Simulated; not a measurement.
# One crystal, many levels of theory: WSe2 (layered bulk) (P6_3/mmc)

What gap does each level of theory give for WSe2 (layered bulk) (P6_3/mmc), and in what time?

Main program and level: unnamed code; density functionals, hybrids and G0W0, plane waves, PAW.

**Experimental background.**

- Gap 1.65 eV: direct gap (A transition); photoreflectance; 295 K; bulk crystal (commercial Bridgman-grown bulk crystal) (“Photoacoustic and modulated reflectance studies of indirect and direct band gap in van der Waals crystals”, 2017, pmc:5684221).

- Gap 1.3 eV: indirect gap, valence band maximum at Gamma to conduction band minimum at Q (between Gamma and K); time-resolved ARPES, 1.59 eV pump and 30 eV probe; bulk crystal (“Time-resolved XUV ARPES with tunable 24–33 eV laser pulses at 30 meV resolution”, 2019, pmc:6684652).

- Gap 1.614 eV: optical gap from dominant PL peak (768 nm); photoluminescence, 532 nm excitation; 300 K; film (about 10 nm thick film by selenisation of sputtered W on SiO2/Si) (“Growth of Large Area WSe2 and Observation of Photogenerated Inversion Layer in DMOS Configuration”, 2024, arxiv:2410.19127).

Most raw output is cut from this account.

**1. The starting structure**

It takes space group P6_3/mmc (No. 194, hexagonal). Conventional cell: a = 3.231 Å, b = 3.231 Å, c = 12.414 Å, α = 90.00°, β = 90.00°, γ = 120.00°. Nearest to W lie 6 Se at 2.51 Å. Se has 3 W at 2.51 Å nearest. Farther neighbours and most contacts between anions are not listed.

Structure file:

```cif
data_structure
_symmetry_space_group_name_H-M 'P6_3/mmc'
_symmetry_Int_Tables_number 194
_cell_length_a 3.2307
_cell_length_b 3.2307
_cell_length_c 12.4137
_cell_angle_alpha 90.000
_cell_angle_beta 90.000
_cell_angle_gamma 120.000
_cell_volume 112.21
loop_
_atom_site_label
_atom_site_type_symbol
_atom_site_symmetry_multiplicity
_atom_site_Wyckoff_symbol
_atom_site_fract_x
_atom_site_fract_y
_atom_site_fract_z
_atom_site_occupancy
W1 W 2 c 0.33333 0.66667 0.25000 1
Se1 Se 4 f 0.66667 0.33333 0.38541 1
```

The structure was relaxed with PBEsol-D3(BJ). The runs that relaxed it are not among those shown. Spin-orbit coupling is left out unless a step names it.

The logs state that the PAW files were generated under PBE.

**2. PBEsol on the 12×12×2 mesh**

Levels along a band path and on the mesh show where this functional puts the band edges.

This step: DFT, PBEsol, plane waves, PAW; PAW set soft_1.

The input, input.yaml:

```yaml
crystal:
  lattice:
    - [3.2306754271, 0.0, 0.0]
    - [-1.6153377135, 2.7978469912, 0.0]
    - [0.0, 0.0, 12.4136638]
  atoms:
    - { symbol: W, position: [0.3333333333, 0.6666666667, 0.25] }
    - { symbol: Se, position: [0.6666666667, 0.3333333333, 0.3854146476] }
    - { symbol: Se, position: [0.6666666667, 0.3333333333, 0.1145853524] }
    - { symbol: W, position: [0.6666666667, 0.3333333333, 0.75] }
    - { symbol: Se, position: [0.3333333333, 0.6666666667, 0.8854146476] }
    - { symbol: Se, position: [0.3333333333, 0.6666666667, 0.6145853524] }
kpoints:
  mp_grid: { grid: [12, 12, 2] }
  band_path:
    path:
      - [[0.0, 0.0, 0.0], [0.5, 0.0, 0.0], [0.33333333, 0.33333333, 0.0], [0.0, 0.0, 0.0], [0.0, 0.0, 0.5], [0.5, 0.0, 0.5], [0.33333333, 0.33333333, 0.5], [0.0, 0.0, 0.5]]
      - [[0.5, 0.0, 0.5], [0.5, 0.0, 0.0]]
      - [[0.33333333, 0.33333333, 0.5], [0.33333333, 0.33333333, 0.0]]
    npoints: 10
hamiltonian:
  xc: pbesol
  pseudopotentials: { kind: paw, paw: { folder: soft_1 }, xc_functional: pbe }
scf:
  occupations: { method: fermi_dirac, width: 0.02 }
  n_extra_bands: 6
output:
  eigenvalues: true
  forces: true
  stress: true
  write_density: true
  write_potential: true
  elf: true
  volumetric_format: npy
```

The run is started by

```bash
$ dft run input.yaml --threads 3 --pin off --max-ram 92160MiB --backend cuda --events-out ev --progress --plain --runs-dir out --devices 1 --max-vram 13GiB
```

Wall time 11 s (1 × NVIDIA H100 80GB HBM3 (shared by 6 runs) with 3 threads of AMD EPYC 7R13 (Zen 3), shared host); peak memory 1 GiB; 6.6 s of CPU time.

This step gave:

| Quantity | Value |
| --- | --- |
| pressure | 4.180 GPa |
| filled bands | 46 |
| gap | 0.7057 eV |
| valence top at | Γ |
| conduction bottom at | k = (0.167, 0.167, 0.000) |
| least direct gap | 1.653 eV |

Over mesh and path the gap is 0.706 eV, from k = Γ to k = (0.167, 0.167, 0.000). The least direct gap found is 1.653 eV, at k = (0.333, 0.333, 0.000). The pressure in this cell is 4 GPa; the cell is kept.

**3. PBEsol+SOC on the 12×12×2 mesh**

This run has two-component orbitals with spin-orbit coupling.

This step: DFT, PBEsol with spin-orbit coupling, plane waves, PAW; PAW set soft_1.

The input, input.yaml:

```yaml
crystal:
  lattice:
    - [3.2306754271, 0.0, 0.0]
    - [-1.6153377135, 2.7978469912, 0.0]
    - [0.0, 0.0, 12.4136638]
  atoms:
    - { symbol: W, position: [0.3333333333, 0.6666666667, 0.25] }
    - { symbol: Se, position: [0.6666666667, 0.3333333333, 0.3854146476] }
    - { symbol: Se, position: [0.6666666667, 0.3333333333, 0.1145853524] }
    - { symbol: W, position: [0.6666666667, 0.3333333333, 0.75] }
    - { symbol: Se, position: [0.3333333333, 0.6666666667, 0.8854146476] }
    - { symbol: Se, position: [0.3333333333, 0.6666666667, 0.6145853524] }
kpoints:
  mp_grid: { grid: [12, 12, 2] }
  band_path:
    path:
      - [0.0, 0.0, 0.0]
      - [0.5, 0.0, 0.0]
      - [0.33333333, 0.33333333, 0.0]
      - [0.0, 0.0, 0.5]
      - [0.5, 0.0, 0.5]
      - [0.33333333, 0.33333333, 0.5]
      - [0.1666666667, 0.1666666667, 0.0]
    npoints: 1
hamiltonian:
  xc: pbesol
  pseudopotentials: { kind: paw_fr, paw: { folder: soft_1 }, xc_functional: pbe }
scf:
  occupations: { method: fermi_dirac, width: 0.02 }
  n_extra_bands: 12
magnetization:
  noncollinear: true
  spin_orbit: true
output:
  eigenvalues: true
  forces: true
  stress: true
```

It took 17 s on 1 × NVIDIA H100 80GB HBM3 (shared by 6 runs) with 3 threads; peak memory 1.1 GiB.

This step gave:

- pressure: 4.190 GPa
- gap: 0.6405 eV
- valence top at: Γ
- conduction bottom at: k = (0.167, 0.167, 0.000)
- least direct gap: 1.356 eV

Over mesh and listed points the gap is 0.640 eV, from k = Γ to k = (0.167, 0.167, 0.000). The least direct gap found is 1.356 eV, at k = (0.333, 0.333, 0.000). The pressure in this cell is 4 GPa; the cell is kept. PBEsol+SOC against PBEsol: 0.640 − 0.706 = −0.066 eV, with the same mesh, set of files (read in its fully relativistic form for the spin-orbit run) and cutoff, and both edges at the same k points. The spin-orbit run sees mesh and listed points alone, so its gap is an upper bound: the coupling can move an edge off these points, and the change over the zone, its sign included where it is small, is not known.

**4. HSE06 on the 6×6×2 mesh**

HSE06 mixes in a quarter of exact exchange at short range.

This step: DFT, HSE06, plane waves, PAW; PAW set soft_1.

input.yaml, as its differences from that of step 3:

```diff
@@ -13,3 +13,3 @@
 kpoints:
-  mp_grid: { grid: [12, 12, 2] }
+  mp_grid: { grid: [6, 6, 2] }
   band_path:
@@ -25,13 +25,8 @@
 hamiltonian:
-  xc: pbesol
-  pseudopotentials: { kind: paw_fr, paw: { folder: soft_1 }, xc_functional: pbe }
+  xc: hse06
+  pseudopotentials: { kind: paw, paw: { folder: soft_1 } }
 scf:
-  occupations: { method: fermi_dirac, width: 0.02 }
-  n_extra_bands: 12
-magnetization:
-  noncollinear: true
-  spin_orbit: true
+  occupations: { method: fixed }
+  n_extra_bands: 6
 output:
   eigenvalues: true
-  forces: true
-  stress: true
```

Elapsed: 34 s, on 1 × NVIDIA H100 80GB HBM3 (shared by 6 runs) with 3 threads; peak memory 1.5 GiB; 59 s of CPU time.

Numbers from this step:

```yaml
gap: 1.172 eV
valence_top_at: Γ
conduction_bottom_at: k = (0.167, 0.167, 0.000)
least_direct_gap: 2.167 eV
exact_exchange_fraction: 0.25
```

Over mesh and listed points the gap is 1.172 eV, from k = Γ to k = (0.167, 0.167, 0.000). The least direct gap found is 2.167 eV, at k = (0.333, 0.333, 0.000). HSE06 against PBEsol: 1.172 − 0.706 = +0.466 eV. The runs also differ in mesh (12×12×2 and 6×6×2), so how much of this comes from the functional alone is not known.

**5. G0W0@PBEsol, 9×9×2 mesh, 468 empty bands, screening to 150 eV, PAW set soft_1 files**

G0W0 replaces the xc potential by a self-energy built once from the orbitals of the start. Levels are corrected in the window of bands that the input names, at points of the mesh.

This step: G0W0 on PBEsol, plane waves, PAW; PAW set soft_1.

The input, input.yaml:

```yaml
crystal:
  lattice:
    - [3.2306754271, 0.0, 0.0]
    - [-1.6153377135, 2.7978469912, 0.0]
    - [0.0, 0.0, 12.4136638]
  atoms:
    - { symbol: W, position: [0.3333333333, 0.6666666667, 0.25] }
    - { symbol: Se, position: [0.6666666667, 0.3333333333, 0.3854146476] }
    - { symbol: Se, position: [0.6666666667, 0.3333333333, 0.1145853524] }
    - { symbol: W, position: [0.6666666667, 0.3333333333, 0.75] }
    - { symbol: Se, position: [0.3333333333, 0.6666666667, 0.8854146476] }
    - { symbol: Se, position: [0.3333333333, 0.6666666667, 0.6145853524] }
kpoints:
  mp_grid: { grid: [9, 9, 2] }
hamiltonian:
  xc: pbesol
  pseudopotentials: { kind: paw, paw: { folder: soft_1 }, xc_functional: pbe }
scf:
  occupations: { method: fixed }
gw:
  n_empty_bands: 468
  ecut_chi: 150.0
  qp_bands: [v2, c2]
  qp_kpoints: band_edges
  screening: { model: contour_deformation }
```

Run time: 2.2 min. Hardware: 1 × NVIDIA H100 80GB HBM3 (shared by 6 runs) with 3 threads; peak memory 2.5 GiB.

This step gave:

```yaml
bands_summed: 514
rpa_eps_infinity_on_this_mesh_eigenvalues: 9.734, 15.43, 15.43
plane_waves_in_the_screening_matrix: 463
g0w0_gap_over_the_corrected_points: 1.134 eV
k_of_the_valence_top: 0, 0, 0
k_of_the_conduction_bottom: 0.1111, 0.2222, 0
starting_gap_on_the_mesh: 0.8254 eV
z_at_the_valence_top: 0.7625
z_at_the_conduction_bottom: 0.7711
least_direct_g0w0_gap_over_the_corrected_points: 1.994 eV
```

Over 16 of 24 irreducible mesh points the G0W0 gap is 1.134 eV, from k = Γ to k = (0.111, 0.222, 0.000). The PBEsol gap of this run on the mesh is 0.825 eV. The two states that bound the G0W0 gap lie that far apart at the start, so the correction of the gap is 1.134 − 0.825 = +0.309 eV.

**6. The ladder**

Each gap is the least one over the points named; times are wall times on shared hosts, not benchmarks. A G0W0 time includes the run's own self-consistent start. Runs with listed points see these and the mesh alone, so an edge that moves elsewhere is missed. Rows marked * are further runs, not shown as steps, whose inputs differ from the G0W0 step on the same start in the columns given; solver thresholds can differ too.

| level | mesh | files, cutoff | bands summed, screening | points | gap (eV) | valence top | conduction bottom | least direct gap (eV) | time |
| --- | --- | --- | --- | --- | --- | --- | --- | --- | --- |
| PBEsol | 12×12×2 | soft_1 PAW, 420 eV | - | mesh and path | 0.706 | Γ | (0.167, 0.167, 0.000) | 1.653 | 11 s |
| PBEsol+SOC | 12×12×2 | soft_1 PAW, 420 eV | - | mesh and listed points | 0.640 | Γ | (0.167, 0.167, 0.000) | 1.356 | 17 s |
| HSE06 | 6×6×2 | soft_1 PAW, 420 eV | - | mesh and listed points | 1.172 | Γ | (0.167, 0.167, 0.000) | 2.167 | 34 s |
| G0W0@PBEsol* | 9×9×2 | soft_1 PAW, 420 eV | 164, 60 eV | 16 of 24 irreducible mesh points | 1.035 | Γ | (0.111, 0.222, 0.000) | 1.876 | 53 s |
| G0W0@PBEsol | 9×9×2 | soft_1 PAW, 420 eV | 514, 150 eV | 16 of 24 irreducible mesh points | 1.134 | Γ | (0.111, 0.222, 0.000) | 1.994 | 2.2 min |

Computed less measured, in eV, for the reports listed at the start; nothing is added to the computed values:

```
                                             row  computed (eV)  1.65 eV (2017)  1.3 eV (2019)  1.614 eV (2024)
                                     PBEsol, gap          0.706          −0.944         −0.594           −0.908
                                 PBEsol+SOC, gap          0.640          −1.010         −0.660           −0.974
                                      HSE06, gap          1.172          −0.478         −0.128           −0.442
             G0W0@PBEsol (514 bands, 9×9×2), gap          1.134          −0.516         −0.166           −0.480
G0W0@PBEsol (514 bands, 9×9×2), least direct gap          1.994          +0.344         +0.694           +0.380
```

**7. Summary of results**

| Quantity | Value |
| --- | --- |
| PBEsol, over mesh and path | 0.706 eV |
| PBEsol+SOC, over mesh and listed points | 0.640 eV |
| HSE06, over mesh and listed points | 1.172 eV |
| G0W0@PBEsol (514 bands, 9×9×2), over 16 of 24 irreducible mesh points | 1.134 eV |
| known limits | finite bands, screening cutoff and k mesh; no spin-orbit coupling in G0W0 |

The rows run from 0.640 eV (PBEsol+SOC) to 1.172 eV (HSE06). They differ in mesh, bands and screening cutoff of G0W0 and the points over which the gap was sought as well as in level, so only pairs that share these are like for like. PBEsol+SOC against PBEsol: 0.640 − 0.706 = −0.066 eV, with the same mesh, set of files (read in its fully relativistic form for the spin-orbit run) and cutoff, and both edges at the same k points. The spin-orbit run sees mesh and listed points alone, so its gap is an upper bound: the coupling can move an edge off these points, and the change over the zone, its sign included where it is small, is not known. G0W0@PBEsol (514 bands, 9×9×2) moves the gap of its own start on the mesh by 1.134 − 0.825 = +0.309 eV, between the same two levels. Over mesh and path, PBEsol puts the conduction bottom at k = (0.167, 0.167, 0.000), where no G0W0 correction was computed. The G0W0 gap over the whole zone is therefore not known from this run; at its settings it can only be equal to or under the 1.134 eV found, and no correction is carried over from another point. For the start itself the gap is 0.706 eV over mesh and path and 0.825 eV on the mesh of the G0W0 run, in runs that differ in mesh (12×12×2 and 9×9×2). What spin-orbit coupling does to the G0W0 levels was not computed, so no sum with the G0W0 gap is formed. Against experiment, G0W0@PBEsol (514 bands, 9×9×2) at 1.134 eV lies −0.516 eV from 1.65 eV (2017), −0.166 eV from 1.3 eV (2019) and −0.480 eV from 1.614 eV (2024). The reports themselves run from 1.3 eV to 1.65 eV. The differences hold parts that these runs do not separate: finite bands, cutoffs and mesh, points of the zone that were not corrected, the start of G0W0, spin-orbit coupling missing from it, static nuclei, no electron-hole attraction, a cell that is not a measured one, and what each experiment reads as the gap. How much each gives is not known from the steps shown. For G0W0@PBEsol: from 164 bands and 60 eV to 514 bands and 150 eV the gap moves by 1.134 − 1.035 = +0.099 eV; bands and screening cutoff rise together, so their parts are not told apart. Two runs can't test a law of convergence, so the limit is not known. The G0W0 runs are scalar-relativistic. No pair of G0W0 runs that differ in the mesh alone is shown (9×9×2 is a supercell whose nearest images lie 25 Å apart), so the error from the mesh is not known here. G0W0 is shown with one set of atomic data (soft_1 PAW), so the error from the files is not known here.

[Paths, hosts, dates, memory and timing lines, banners, echoed tables and standing remarks are left out of the program output.]

[Logs are printed without paths, hosts, clocks, repeated set-up lines and the standing remarks that a program may print on its own settings, such as how far it seeks lower states.]

[Runs of the session that timed out or met a known fault of the program may be left out.]

[Cells called generated may have been cut or substituted from an entry of the Crystallography Open Database or the Materials Project.]

[Hosts, paths, dates, database ids (printed as entryN), source tags and the programs' standing remarks are cut or masked in the printed files.]

[Where an RPA ε∞ is given, it is that of the G0W0 mesh and is not shown converged in it. Names of k-points follow the symmetry that the program found, which can be lower than the space group named. Band edges on a path are those of the sampled points; other points can move an edge, and change direct to indirect where valleys lie close.]

[Hybrid gaps are those of their k-mesh and are not shown converged in it.]
